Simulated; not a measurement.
## Si_i (8-fold void) in SiO2 (P3_221), charge +1

How does the lattice of SiO2 (P3_221) respond to Si_i (8-fold void) at charge +1, and which states lie at the filling edge? The model is a cell of 72 host atoms with 1 Si put in.

Method: plane-wave PAW DFT, PBEsol; relaxation and single points of a defect supercell at fixed charge in a uniform background.

## Step 1: Starting point

The cell holds 73 atoms: 25 Si and 48 O. Cell: a = 9.896 Å, b = 9.896 Å, c = 10.882 Å, α = 90.0°, β = 90.0°, γ = 120.0°. It derives from SiO2 (space group P3_221). Nearest the centre at fractional (1.000, 0.174, 0.417): Si73 at 0.00 Å, O53 at 2.28 Å, O4 at 2.28 Å, O59 at 2.28 Å, O7 at 2.28 Å, O15 at 2.39 Å, O45 at 2.39 Å, Si11 at 2.48 Å. The cell carries charge +1.

Known beforehand: the electronic dielectric constant, (2.49, 2.49, 2.52), and the static one, (4.63, 4.63, 4.85), from a response run on this crystal (DFPT, PBEsol) at that run's own cell.

The cell's shortest repeat is 9.9 Å.

The total moment is held at 1 μB.

## Step 2: Relaxation, PBEsol

Each atom starts 0.05 Å or so off its site in a random direction: a symmetric start keeps its symmetry, and would miss off-centre moves and Jahn–Teller distortions. Forces are taken at one point at (¼, ¼, ¼). The cell holds 1 electron fewer than the neutral one, with a uniform background that keeps it neutral on the whole. The electron count is odd, so at least one spin is unpaired; this run locks the moment at 1 μB.

Input file qp1_M1.relax/input.yaml:

```yaml
crystal:
  lattice:
    - [9.89647401, 0.0, 0.0]
    - [-4.94823701, 8.5705979, 0.0]
    - [0.0, 0.0, 10.88248217]
  atoms:
    - { symbol: Si, position: [0.0, 0.23513139, 0.16666667] }
    - { symbol: Si, position: [0.26486861, 0.26486861, 0.0] }
    - { symbol: Si, position: [0.23513139, 0.0, 0.33333333] }
    - { symbol: O, position: [0.07267881, 0.36643258, 0.27399048] }
    - { symbol: O, position: [0.29375378, 0.42732119, 0.44065715] }
    - { symbol: O, position: [0.13356742, 0.20624622, 0.10732382] }
    - { symbol: O, position: [0.20624622, 0.13356742, 0.39267618] }
    - { symbol: O, position: [0.42732119, 0.29375378, 0.05934285] }
    - { symbol: O, position: [0.36643258, 0.07267881, 0.22600952] }
    - { symbol: Si, position: [0.0, 0.23513139, 0.66666667] }
    - { symbol: Si, position: [0.26486861, 0.26486861, 0.5] }
    - { symbol: Si, position: [0.23513139, 0.0, 0.83333333] }
    - { symbol: O, position: [0.07267881, 0.36643258, 0.77399048] }
    - { symbol: O, position: [0.29375378, 0.42732119, 0.94065715] }
    - { symbol: O, position: [0.13356742, 0.20624622, 0.60732382] }
    - { symbol: O, position: [0.20624622, 0.13356742, 0.89267618] }
    - { symbol: O, position: [0.42732119, 0.29375378, 0.55934285] }
    - { symbol: O, position: [0.36643258, 0.07267881, 0.72600952] }
    - { symbol: Si, position: [0.0, 0.73513139, 0.16666667] }
    - { symbol: Si, position: [0.26486861, 0.76486861, 0.0] }
    - { symbol: Si, position: [0.23513139, 0.5, 0.33333333] }
    - { symbol: O, position: [0.07267881, 0.86643258, 0.27399048] }
    - { symbol: O, position: [0.29375378, 0.92732119, 0.44065715] }
    - { symbol: O, position: [0.13356742, 0.70624622, 0.10732382] }
    - { symbol: O, position: [0.20624622, 0.63356742, 0.39267618] }
    - { symbol: O, position: [0.42732119, 0.79375378, 0.05934285] }
    - { symbol: O, position: [0.36643258, 0.57267881, 0.22600952] }
    - { symbol: Si, position: [0.0, 0.73513139, 0.66666667] }
    - { symbol: Si, position: [0.26486861, 0.76486861, 0.5] }
    - { symbol: Si, position: [0.23513139, 0.5, 0.83333333] }
    - { symbol: O, position: [0.07267881, 0.86643258, 0.77399048] }
    - { symbol: O, position: [0.29375378, 0.92732119, 0.94065715] }
    - { symbol: O, position: [0.13356742, 0.70624622, 0.60732382] }
    - { symbol: O, position: [0.20624622, 0.63356742, 0.89267618] }
    - { symbol: O, position: [0.42732119, 0.79375378, 0.55934285] }
    - { symbol: O, position: [0.36643258, 0.57267881, 0.72600952] }
    - { symbol: Si, position: [0.5, 0.23513139, 0.16666667] }
    - { symbol: Si, position: [0.76486861, 0.26486861, 0.0] }
    - { symbol: Si, position: [0.73513139, 0.0, 0.33333333] }
    - { symbol: O, position: [0.57267881, 0.36643258, 0.27399048] }
    - { symbol: O, position: [0.79375378, 0.42732119, 0.44065715] }
    - { symbol: O, position: [0.63356742, 0.20624622, 0.10732382] }
    - { symbol: O, position: [0.70624622, 0.13356742, 0.39267618] }
    - { symbol: O, position: [0.92732119, 0.29375378, 0.05934285] }
    - { symbol: O, position: [0.86643258, 0.07267881, 0.22600952] }
    - { symbol: Si, position: [0.5, 0.23513139, 0.66666667] }
    - { symbol: Si, position: [0.76486861, 0.26486861, 0.5] }
    - { symbol: Si, position: [0.73513139, 0.0, 0.83333333] }
    - { symbol: O, position: [0.57267881, 0.36643258, 0.77399048] }
    - { symbol: O, position: [0.79375378, 0.42732119, 0.94065715] }
    - { symbol: O, position: [0.63356742, 0.20624622, 0.60732382] }
    - { symbol: O, position: [0.70624622, 0.13356742, 0.89267618] }
    - { symbol: O, position: [0.92732119, 0.29375378, 0.55934285] }
    - { symbol: O, position: [0.86643258, 0.07267881, 0.72600952] }
    - { symbol: Si, position: [0.5, 0.73513139, 0.16666667] }
    - { symbol: Si, position: [0.76486861, 0.76486861, 0.0] }
    - { symbol: Si, position: [0.73513139, 0.5, 0.33333333] }
    - { symbol: O, position: [0.57267881, 0.86643258, 0.27399048] }
    - { symbol: O, position: [0.79375378, 0.92732119, 0.44065715] }
    - { symbol: O, position: [0.63356742, 0.70624622, 0.10732382] }
    - { symbol: O, position: [0.70624622, 0.63356742, 0.39267618] }
    - { symbol: O, position: [0.92732119, 0.79375378, 0.05934285] }
    - { symbol: O, position: [0.86643258, 0.57267881, 0.22600952] }
    - { symbol: Si, position: [0.5, 0.73513139, 0.66666667] }
    - { symbol: Si, position: [0.76486861, 0.76486861, 0.5] }
    - { symbol: Si, position: [0.73513139, 0.5, 0.83333333] }
    - { symbol: O, position: [0.57267881, 0.86643258, 0.77399048] }
    - { symbol: O, position: [0.79375378, 0.92732119, 0.94065715] }
    - { symbol: O, position: [0.63356742, 0.70624622, 0.60732382] }
    - { symbol: O, position: [0.70624622, 0.63356742, 0.89267618] }
    - { symbol: O, position: [0.92732119, 0.79375378, 0.55934285] }
    - { symbol: O, position: [0.86643258, 0.57267881, 0.72600952] }
    - { symbol: Si, position: [1.0, 0.173757, 0.416667] }
  host:
    repeats: [2, 2, 2]
    atoms:
      - { symbol: Si, position: [0.0, 0.47026278, 0.33333333] }
      - { symbol: Si, position: [0.52973722, 0.52973722, 0.0] }
      # ... 7 more atoms of the perfect host
total_charge: 1
basis:
  ecutwfc: 420
  xc_grid: 2
hamiltonian:
  xc: pbesol
  pseudopotentials: { kind: paw, paw: { folder: soft_1 }, xc_functional: pbe }
kpoints:
  mp_grid: { grid: [1, 1, 1], shift: [0.25, 0.25, 0.25] }
magnetization:
  spin_polarized: true
  initial_magnetization: 1
  spin_locking: { lock_magnetization: hard }
scf:
  occupations: { method: fixed }
  max_iter: 60
output:
  forces: true
  charged_corrections:
    epsilon: [2.49, 2.49, 2.52]
    static_epsilon: [4.63, 4.63, 4.85]
    defect_position: [1.0, 0.173757, 0.416667]
relax:
  f_tol: 0.02
  max_steps: 80
  random_displacement: { amplitude: 0.05, seed: 2108 }
checkpoint:
  write: "../qp1_M1.relax.run"
  compress: false
  write_wavefunctions: true
  write_every: 100000
```

Run with:

```
dft run input.yaml --threads 4 --pin off --max-ram 7536MiB --backend cpu --events-out ev --progress --plain --runs-dir out
```

Numbers of over 12 decimals in the logs are rounded to 6 here.

The program printed:

```text
[... repeated set-up lines and file paths are left out, and long positions are rounded to six places ...]
Engine: dft, aarch64-unknown-linux-gnu
Pseudopotentials: kind: paw
Pseudopotential: Si, paw, valence charge 4, recommended cutoff 420 eV (normal), soft_1/Si.paw
Pseudopotential: O, paw, valence charge 6, recommended cutoff 420 eV (normal), soft_1/O.paw
Functional definition: PBEsol
  exchange = pbesol_x
  correlation = pbesol_c
Crystal: 73 atoms, lattice volume = 923.038 Å³
Basis set: ecut = 420 eV, 18049 PW (Γ), exchange–correlation on 144×144×150 points (8 copies of the dense FFT grid, shifted against one another)
Bands: 267, of which v1, the nominal top of the filled ones, is band 194 counted from 1 (193 counted from 0)
Symmetry: 1 space group operations
k-points: 1
Non-local potential: Si, projectors of the file, l = 0: 2, l = 1: 2, l = 2: 1
Non-local potential: O, projectors of the file, l = 0: 2, l = 1: 2, l = 2: 1
PAW form: soft (Blöchl's): semilocal exchange-correlation on the pseudo side does not see the compensation charge
PAW frozen core: Si, regenerated for the run's functional, and the local potential with it (the file was generated under x = pbe(κ = 0.804, μ = 0.219515), c = pbe(β = 0.066725))
PAW frozen core: O, regenerated for the run's functional, and the local potential with it (the file was generated under x = pbe(κ = 0.804, μ = 0.219515), c = pbe(β = 0.066725))
PAW one-centre angular grid: Si, 110 points (default); XC on 64 Gauss nodes
PAW one-centre angular grid: O, 110 points (default); XC on 64 Gauss nodes
Initial density: superposition of atomic densities (chi_scale 0.1, normalization cell, long waves kept (reshape's long-wave potential 0.28 eV rms))
Starting moments: Σ|m| = 1 μB on 73 of 73 sites
Initial wavefunctions: pseudopotential atomic-orbital guess
Functional: x = pbesol(κ = 0.804, μ = 0.123457), c = pbesol(β = 0.046)
SCF iter   1: F=—  HF=-42573.986317 eV  |F-HF|=—  |Δ(HF+E_count)|=         —  Δρ=6.31e-2 (↑6.27e-2 ↓6.31e-2)  dr2=1.32e2  dr2_m=1.41e-1  M=1.000 μB ∫|m|=1.036 μB  β_m=0.30  ethr=3.10e-3  ⟨swp⟩=5.0  Hψ=1746  notcnv=0  defer=142
preconditioner: auto → Resta (q_TF=auto, 2.360 Å⁻¹)  ε∞=3.2  [insulator: Δε(μ)=1.051 eV  Ē_g=14.022 eV  n_scr=212 (ndim 8)  ℏωp=20.8 eV  f_vac=0.005  ε∞_Penn≈3.2]
spin=Collinear: Resta preconditioning applied to the charge; magnetization (m = ρ↑ − ρ↓) channel mixes plain (no charge-response kernel on spin).
SCF iter   2: F=—  HF=-42543.986347 eV  |F-HF|=—  |Δ(HF+E_count)|=    3.00e1  Δρ=2.96e-2 (↑2.95e-2 ↓2.96e-2)  dr2=3.06e1  dr2_m=7.32e-2  M=1.000 μB ∫|m|=1.034 μB  β_m=0.42  ethr=3.10e-3  ⟨swp⟩=3.0  Hψ=951  notcnv=0  defer=143
SCF iter   3: F=—  HF=-42536.845715 eV  |F-HF|=—  |Δ(HF+E_count)|=    7.14e0  Δρ=1.25e-2 (↑1.25e-2 ↓1.24e-2)  dr2=3.04e0  dr2_m=1.39e-2  M=1.000 μB ∫|m|=1.064 μB  β_m=0.68  ethr=3.10e-3  ⟨swp⟩=3.0  Hψ=842  notcnv=0  defer=143
SCF iter   4: F=—  HF=-42536.649515 eV  |F-HF|=—  |Δ(HF+E_count)|=   1.96e-1  Δρ=1.54e-3 (↑1.54e-3 ↓1.47e-3)  dr2=8.53e-2  dr2_m=2.88e-4  M=1.000 μB ∫|m|=1.079 μB  β_m=0.73  ethr=7.85e-4  ⟨swp⟩=4.0  Hψ=871  notcnv=0  defer=143
SCF iter   5: F=—  HF=-42536.692362 eV  |F-HF|=—  |Δ(HF+E_count)|=   4.28e-2  Δρ=8.49e-4 (↑8.38e-4 ↓8.49e-4)  dr2=2.25e-2  dr2_m=5.03e-5  M=1.000 μB ∫|m|=1.080 μB  β_m=0.72  ethr=2.20e-5  ⟨swp⟩=3.0  Hψ=843  notcnv=0  defer=143
SCF iter   6: F=—  HF=-42536.704786 eV  |F-HF|=—  |Δ(HF+E_count)|=   1.24e-2  Δρ=3.25e-4 (↑3.25e-4 ↓3.11e-4)  dr2=2.96e-3  dr2_m=1.14e-5  M=1.000 μB ∫|m|=1.080 μB  β_m=0.79  ethr=5.81e-6  ⟨swp⟩=3.0  Hψ=790  notcnv=0  defer=143
SCF iter   7: F=—  HF=-42536.707129 eV  |F-HF|=—  |Δ(HF+E_count)|=   2.34e-3  Δρ=1.18e-4 (↑1.18e-4 ↓1.16e-4)  dr2=3.86e-4  dr2_m=8.03e-7  M=1.000 μB ∫|m|=1.080 μB  β_m=0.73  ethr=7.64e-7  ⟨swp⟩=2.0  Hψ=857  notcnv=0  defer=143
SCF iter   8: F=—  HF=-42536.707359 eV  |F-HF|=—  |Δ(HF+E_count)|=   2.30e-4  Δρ=3.92e-5 (↑3.92e-5 ↓3.67e-5)  dr2=4.17e-5  dr2_m=1.53e-7  M=1.000 μB ∫|m|=1.080 μB  β_m=0.75  ethr=9.99e-8  ⟨swp⟩=2.0  Hψ=784  notcnv=0  defer=143
SCF iter   9: F=-42536.707434 eV  HF=-42536.707427 eV  |F-HF|=7.39e-6  |Δ(HF+E_count)|=   6.81e-5  Δρ=1.04e-5 (↑1.04e-5 ↓1.02e-5)  dr2=3.53e-6  dr2_m=9.17e-9  M=1.000 μB ∫|m|=1.080 μB  ethr=2.58e-9  ⟨swp⟩=4.5  Hψ=1608  notcnv=0
SCF 1 converged in 9 iterations: F = -42536.707434 eV  dr2 = 3.53e-6
  greatest PAW one-centre occupation: 0.871 electrons in one spin orbital (limit 2), on the O atom at site 6 (counted from 0), in its partial waves of l = 0
relax step   1: F+E_penalty+E_count = -42536.70743422 eV  Δ(F+E_penalty+E_count) = +0.000e0 eV  max|allowed force component| = 4.600e0 eV/Å  Δτ_max = 0.0000 Å  (9 SCF iters, dr2 threshold 1.00e-5 eV, accepted)
[... the SCF cycles and remarks between the steps are left out from here to the last step ...]
relax step   2: F+E_penalty+E_count = -42538.89644331 eV  Δ(F+E_penalty+E_count) = -2.189e0 eV  max|allowed force component| = 2.774e0 eV/Å  Δτ_max = 0.0581 Å  (7 SCF iters, dr2 threshold 1.00e-4 eV, accepted)
relax step   3: F+E_penalty+E_count = -42540.65828776 eV  Δ(F+E_penalty+E_count) = -1.762e0 eV  max|allowed force component| = 4.903e-1 eV/Å  Δτ_max = 0.2000 Å  (6 SCF iters, dr2 threshold 1.00e-4 eV, accepted)
relax step   4: F+E_penalty+E_count = -42540.62917247 eV  Δ(F+E_penalty+E_count) = +2.912e-2 eV  max|allowed force component| = 9.703e-1 eV/Å  Δτ_max = 0.2000 Å  (7 SCF iters, dr2 threshold 1.50e-5 eV, rejected (line search))
relax step   5: F+E_penalty+E_count = -42540.82884815 eV  Δ(F+E_penalty+E_count) = -1.706e-1 eV  max|allowed force component| = 3.336e-1 eV/Å  Δτ_max = 0.1000 Å  (10 SCF iters, accepted)
relax step   6: F+E_penalty+E_count = -42540.86974875 eV  Δ(F+E_penalty+E_count) = -4.090e-2 eV  max|allowed force component| = 2.807e-1 eV/Å  Δτ_max = 0.1000 Å  (8 SCF iters, dr2 threshold 6.95e-6 eV, accepted)
relax step   7: F+E_penalty+E_count = -42540.84718346 eV  Δ(F+E_penalty+E_count) = +2.257e-2 eV  max|allowed force component| = 4.540e-1 eV/Å  Δτ_max = 0.0952 Å  (6 SCF iters, dr2 threshold 3.65e-5 eV, rejected (line search))
relax step   8: F+E_penalty+E_count = -42540.88861423 eV  Δ(F+E_penalty+E_count) = -1.887e-2 eV  max|allowed force component| = 1.166e-1 eV/Å  Δτ_max = 0.0457 Å  (9 SCF iters, accepted)
relax step   9: F+E_penalty+E_count = -42540.90201999 eV  Δ(F+E_penalty+E_count) = -1.341e-2 eV  max|allowed force component| = 7.105e-2 eV/Å  Δτ_max = 0.0750 Å  (8 SCF iters, dr2 threshold 2.34e-6 eV, accepted)
relax step  10: F+E_penalty+E_count = -42540.90453446 eV  Δ(F+E_penalty+E_count) = -2.514e-3 eV  max|allowed force component| = 1.620e-1 eV/Å  Δτ_max = 0.0276 Å  (7 SCF iters, dr2 threshold 8.71e-7 eV, accepted)
relax step  11: F+E_penalty+E_count = -42540.90780776 eV  Δ(F+E_penalty+E_count) = -3.273e-3 eV  max|allowed force component| = 4.697e-2 eV/Å  Δτ_max = 0.0303 Å  (6 SCF iters, dr2 threshold 9.75e-6 eV, accepted)
relax step  12: F+E_penalty+E_count = -42540.90904087 eV  Δ(F+E_penalty+E_count) = -1.233e-3 eV  max|allowed force component| = 2.618e-2 eV/Å  Δτ_max = 0.0146 Å  (8 SCF iters, accepted)
relax step  13: F+E_penalty+E_count = -42540.90960295 eV  Δ(F+E_penalty+E_count) = -5.621e-4 eV  max|allowed force component| = 2.613e-2 eV/Å  Δτ_max = 0.0150 Å  (8 SCF iters, accepted)
relax step  14: F+E_penalty+E_count = -42540.90959208 eV  Δ(F+E_penalty+E_count) = +1.087e-5 eV  max|allowed force component| = 3.061e-2 eV/Å  Δτ_max = 0.0066 Å  (7 SCF iters, rejected (line search))
SCF iter   1: F=—  HF=-42540.911115 eV  |F-HF|=—  |Δ(HF+E_count)|=         —  Δρ=1.85e-4 (↑1.85e-4 ↓1.84e-4)  dr2=7.87e-4  dr2_m=5.48e-6  M=1.000 μB ∫|m|=1.091 μB  β_m=0.30  ethr=2.03e-6  ⟨swp⟩=5.0  Hψ=1061  notcnv=0  defer=143
SCF iter   2: F=—  HF=-42540.910991 eV  |F-HF|=—  |Δ(HF+E_count)|=   1.24e-4  Δρ=1.34e-4 (↑1.34e-4 ↓1.34e-4)  dr2=4.19e-4  dr2_m=2.88e-6  M=1.000 μB ∫|m|=1.091 μB  β_m=0.65  ethr=2.03e-7  ⟨swp⟩=2.0  Hψ=734  notcnv=0  defer=143
SCF iter   3: F=—  HF=-42540.910877 eV  |F-HF|=—  |Δ(HF+E_count)|=   1.14e-4  Δρ=4.93e-5 (↑4.91e-5 ↓4.93e-5)  dr2=6.22e-5  dr2_m=3.09e-8  M=1.000 μB ∫|m|=1.091 μB  β_m=0.53  ethr=1.08e-7  ⟨swp⟩=2.0  Hψ=787  notcnv=0  defer=137
SCF iter   4: F=—  HF=-42540.909870 eV  |F-HF|=—  |Δ(HF+E_count)|=   1.01e-3  Δρ=1.55e-5 (↑1.55e-5 ↓1.55e-5)  dr2=5.15e-6  dr2_m=1.30e-8  M=1.000 μB ∫|m|=1.091 μB  β_m=0.77  ethr=1.61e-8  ⟨swp⟩=2.0  Hψ=681  notcnv=0  defer=135
SCF iter   5: F=—  HF=-42540.909870 eV  |F-HF|=—  |Δ(HF+E_count)|=   2.31e-7  Δρ=6.10e-6 (↑5.87e-6 ↓6.10e-6)  dr2=1.02e-6  dr2_m=2.20e-9  M=1.000 μB ∫|m|=1.091 μB  β_m=0.77  ethr=1.33e-9  ⟨swp⟩=2.0  Hψ=787  notcnv=0  defer=135
SCF iter   6: F=—  HF=-42540.909869 eV  |F-HF|=—  |Δ(HF+E_count)|=   1.39e-7  Δρ=2.60e-6 (↑2.60e-6 ↓2.53e-6)  dr2=1.86e-7  dr2_m=2.56e-10  M=1.000 μB ∫|m|=1.091 μB  β_m=0.67  ethr=2.65e-10  ⟨swp⟩=2.0  Hψ=787  notcnv=0  defer=135
SCF iter   7: F=-42540.909869 eV  HF=-42540.909869 eV  |F-HF|=3.16e-9  |Δ(HF+E_count)|=   2.35e-8  Δρ=9.18e-7 (↑8.98e-7 ↓9.18e-7)  dr2=2.33e-8  dr2_m=7.21e-11  M=1.000 μB ∫|m|=1.091 μB  ethr=2.58e-11  ⟨swp⟩=4.0  Hψ=1596  notcnv=0
SCF 15 converged in 7 iterations: F = -42540.909869 eV  dr2 = 2.33e-8
relax step  15: F+E_penalty+E_count = -42540.90986942 eV  Δ(F+E_penalty+E_count) = -2.665e-4 eV  max|allowed force component| = 3.653e-3 eV/Å  Δτ_max = 0.0032 Å  (7 SCF iters, accepted)
NSCF: frozen V_eff on 1 k-points
the band table was solved once a step of the walk had ended and its energy, with any forces and stress, was formed, with the checks that follow a solve (2875 applications of the Hamiltonian). They found nothing against the state; [...]
SCF converged after 7 iterations
Stability checked in part: among states of this total moment the steps that led to this state did not find it unstable. No probe was made; neither looks for a lower state of another moment (fixed_total_moment; see scf.lower_state_search)
Magnetization: 1.0000 μB (194.0000 up, 193.0000 down)
Absolute magnetization: 1.0953 μB (∫|ρ↑−ρ↓|, with the PAW one-centre terms)
Spin contamination: 0.0051 ħ² per cell (⟨S²⟩ above its minimum at these occupations)
Per-site moments (μB) at R_I (Å): [(0.000401703, 0.660193), (4.044321059716407e-6, 0.666485), (0.00126019, 0.664764), [... 70 left out ...]
Free energy (F): -42540.909869 eV
Harris-Foulkes:  -42540.909869 eV  (|F-HF|=3.16e-9)
Internal energy: -42540.909869 eV  (E = F + TS)
E sigma→0 (E₀):  -42540.909869 eV
Fermi energy:    5.857968 (↑ 5.857968, ↓ 3.726128) eV
--- Per-component energies (eV) ---
  E_band       = -1650.732092
  E_kinetic    = 9320.942796
  E_local      = -23307.043863  (includes V_loc(G=0)·N_el)
  E_nonlocal   = 3080.002126
  E_hartree    = 8505.139910
  E_xc         = -4808.436983
  E_vxc        = -5571.806603  (∫ρ·V_xc dr)
  E_paw        = -20028.837101  (= ΣΔE_a)
  E_vpaw       = -2183.146144  (= ΣTr[D̂ρ^β])
  E_aug_tail   = 0.039969  (compensation charges beyond the density's cutoff)
  E_ewald      = -15305.199561
  E_core_change = 2.482837  (= ΣΔE_core)
  E_smearing   = -0.000000  (= −TS)
  E_closure    = 0.000000  (closes the sum)
  E_deformation_potential = 11.939890  (in the stress; not in F)
  Σ components = -42540.909869   (vs F -42540.909869, Δ=0.00e0)
--- Forces (eV/Å), atoms counted from 1 ---
  atom   1  Si    -0.00061385    -0.00284750    -0.00135736
  atom   2  Si     0.00087433    -0.00046452    -0.00001395
  [... 1 atom left out ...]
  atom   4  O     -0.00007092     0.00109655     0.00071238
  atom   5  O     -0.00095667     0.00096842    -0.00089561
  [... 1 atom left out ...]
  atom   7  O      0.00129078    -0.00112113     0.00056838
  [... 3 atoms left out ...]
  atom  11  Si    -0.00061998     0.00082371    -0.00114509
  [... 3 atoms left out ...]
  atom  15  O     -0.00157294    -0.00096501     0.00082478
  [... 23 atoms left out ...]
  atom  39  Si    -0.00181739    -0.00035579     0.00046422
  [... 5 atoms left out ...]
  atom  45  O      0.00212673     0.00106473     0.00040416
  [... 7 atoms left out ...]
  atom  53  O     -0.00098176     0.00077421    -0.00041685
  [... 5 atoms left out ...]
  atom  59  O      0.00161096    -0.00258733    -0.00063372
  [... 13 atoms left out ...]
  atom  73  Si    -0.00127119     0.00068863    -0.00101761
  max |Σ_I F_I| component: 4.19e-6 eV/Å
--- Charged-cell corrections in eV (Makov–Payne, q = +1.000 e, ε = [4.630, 4.630, 4.850]) ---
  F (periodic)     = -42540.909869  (uncorrected; the corrections below are reported, never added to it)
  E_corr1          = +0.446651  (monopole, q²α_M/2ε̄L, of the cell on which ε is isotropic)
  F Makov-Payne    = -42540.463218  (F + E_corr1; no measured alignment; for a localised charge, not one spread in a band: unchecked)
  no potential alignment in this run, which stands beside a crystal: run the host's input off dft write-host-input, and read the two finished runs by dft place-levels (neither reads a slab, a wire or a sheet, whose cell leaves a vacuum)
--- Band table (eV) ---
  k-point 0 ↑: bands = ["-17.1370", "-16.9168", "-16.5328", "-16.3698", [... 259 left out ...] "14.1330", "14.1822", "14.2071", "14.2489"]
  k-point 0 ↓: bands = ["-17.1071", "-16.9011", "-16.5156", "-16.3622", [... 259 left out ...] "14.1531", "14.2146", "14.2239", "14.2614"]
--- Relaxed structure (15 steps of the walk, 12 accepted, 0 SCFs on fresh bases) ---
  F+E_penalty+E_count = -42540.90986942 eV   max|allowed force component| = 3.653e-3 eV/Å
  atoms:
    - { symbol: Si, position: [-0.015851, 0.223573, 0.158190] }
    - { symbol: Si, position: [0.256624, 0.264806, 0.000386] }
    [... 1 atom left out ...]
    - { symbol: O, position: [0.068497, 0.337840, 0.287385] }
    - { symbol: O, position: [0.321136, 0.431880, 0.430769] }
    [... 1 atom left out ...]
    - { symbol: O, position: [0.240330, 0.131336, 0.404151] }
    [... 3 atoms left out ...]
    - { symbol: Si, position: [0.281300, 0.270081, 0.503310] }
    [... 3 atoms left out ...]
    - { symbol: O, position: [0.166000, 0.230462, 0.626338] }
    [... 23 atoms left out ...]
    - { symbol: Si, position: [0.718661, -0.011601, 0.330864] }
    [... 5 atoms left out ...]
    - { symbol: O, position: [0.834239, 0.064574, 0.208254] }
    [... 7 atoms left out ...]
    - { symbol: O, position: [0.931951, 0.269712, 0.546992] }
    [... 5 atoms left out ...]
    - { symbol: O, position: [0.759868, 0.890997, 0.429948] }
    [... 13 atoms left out ...]
    - { symbol: Si, position: [1.000635, 0.182251, 0.417236] }
```

Wall time 6.1 min (4 threads of Arm Neoverse V1, shared host); peak memory 2.6 GiB.

[end of part 1 of 2]

[Logs are printed without paths, hosts, clocks, repeated set-up lines and the standing remarks that a program may print on its own settings, such as how far it seeks lower states.]

[Hosts, paths, dates, database ids (printed as entryN), source tags and the programs' standing remarks are cut or masked in the printed files.]

[A defect's name tells the site on which it was built; relaxed atoms can leave that site.]

[For some hosts the program warned that the k-mesh of the response run may be too coarse for force constants and the static dielectric constant; such warnings are not shown here.]
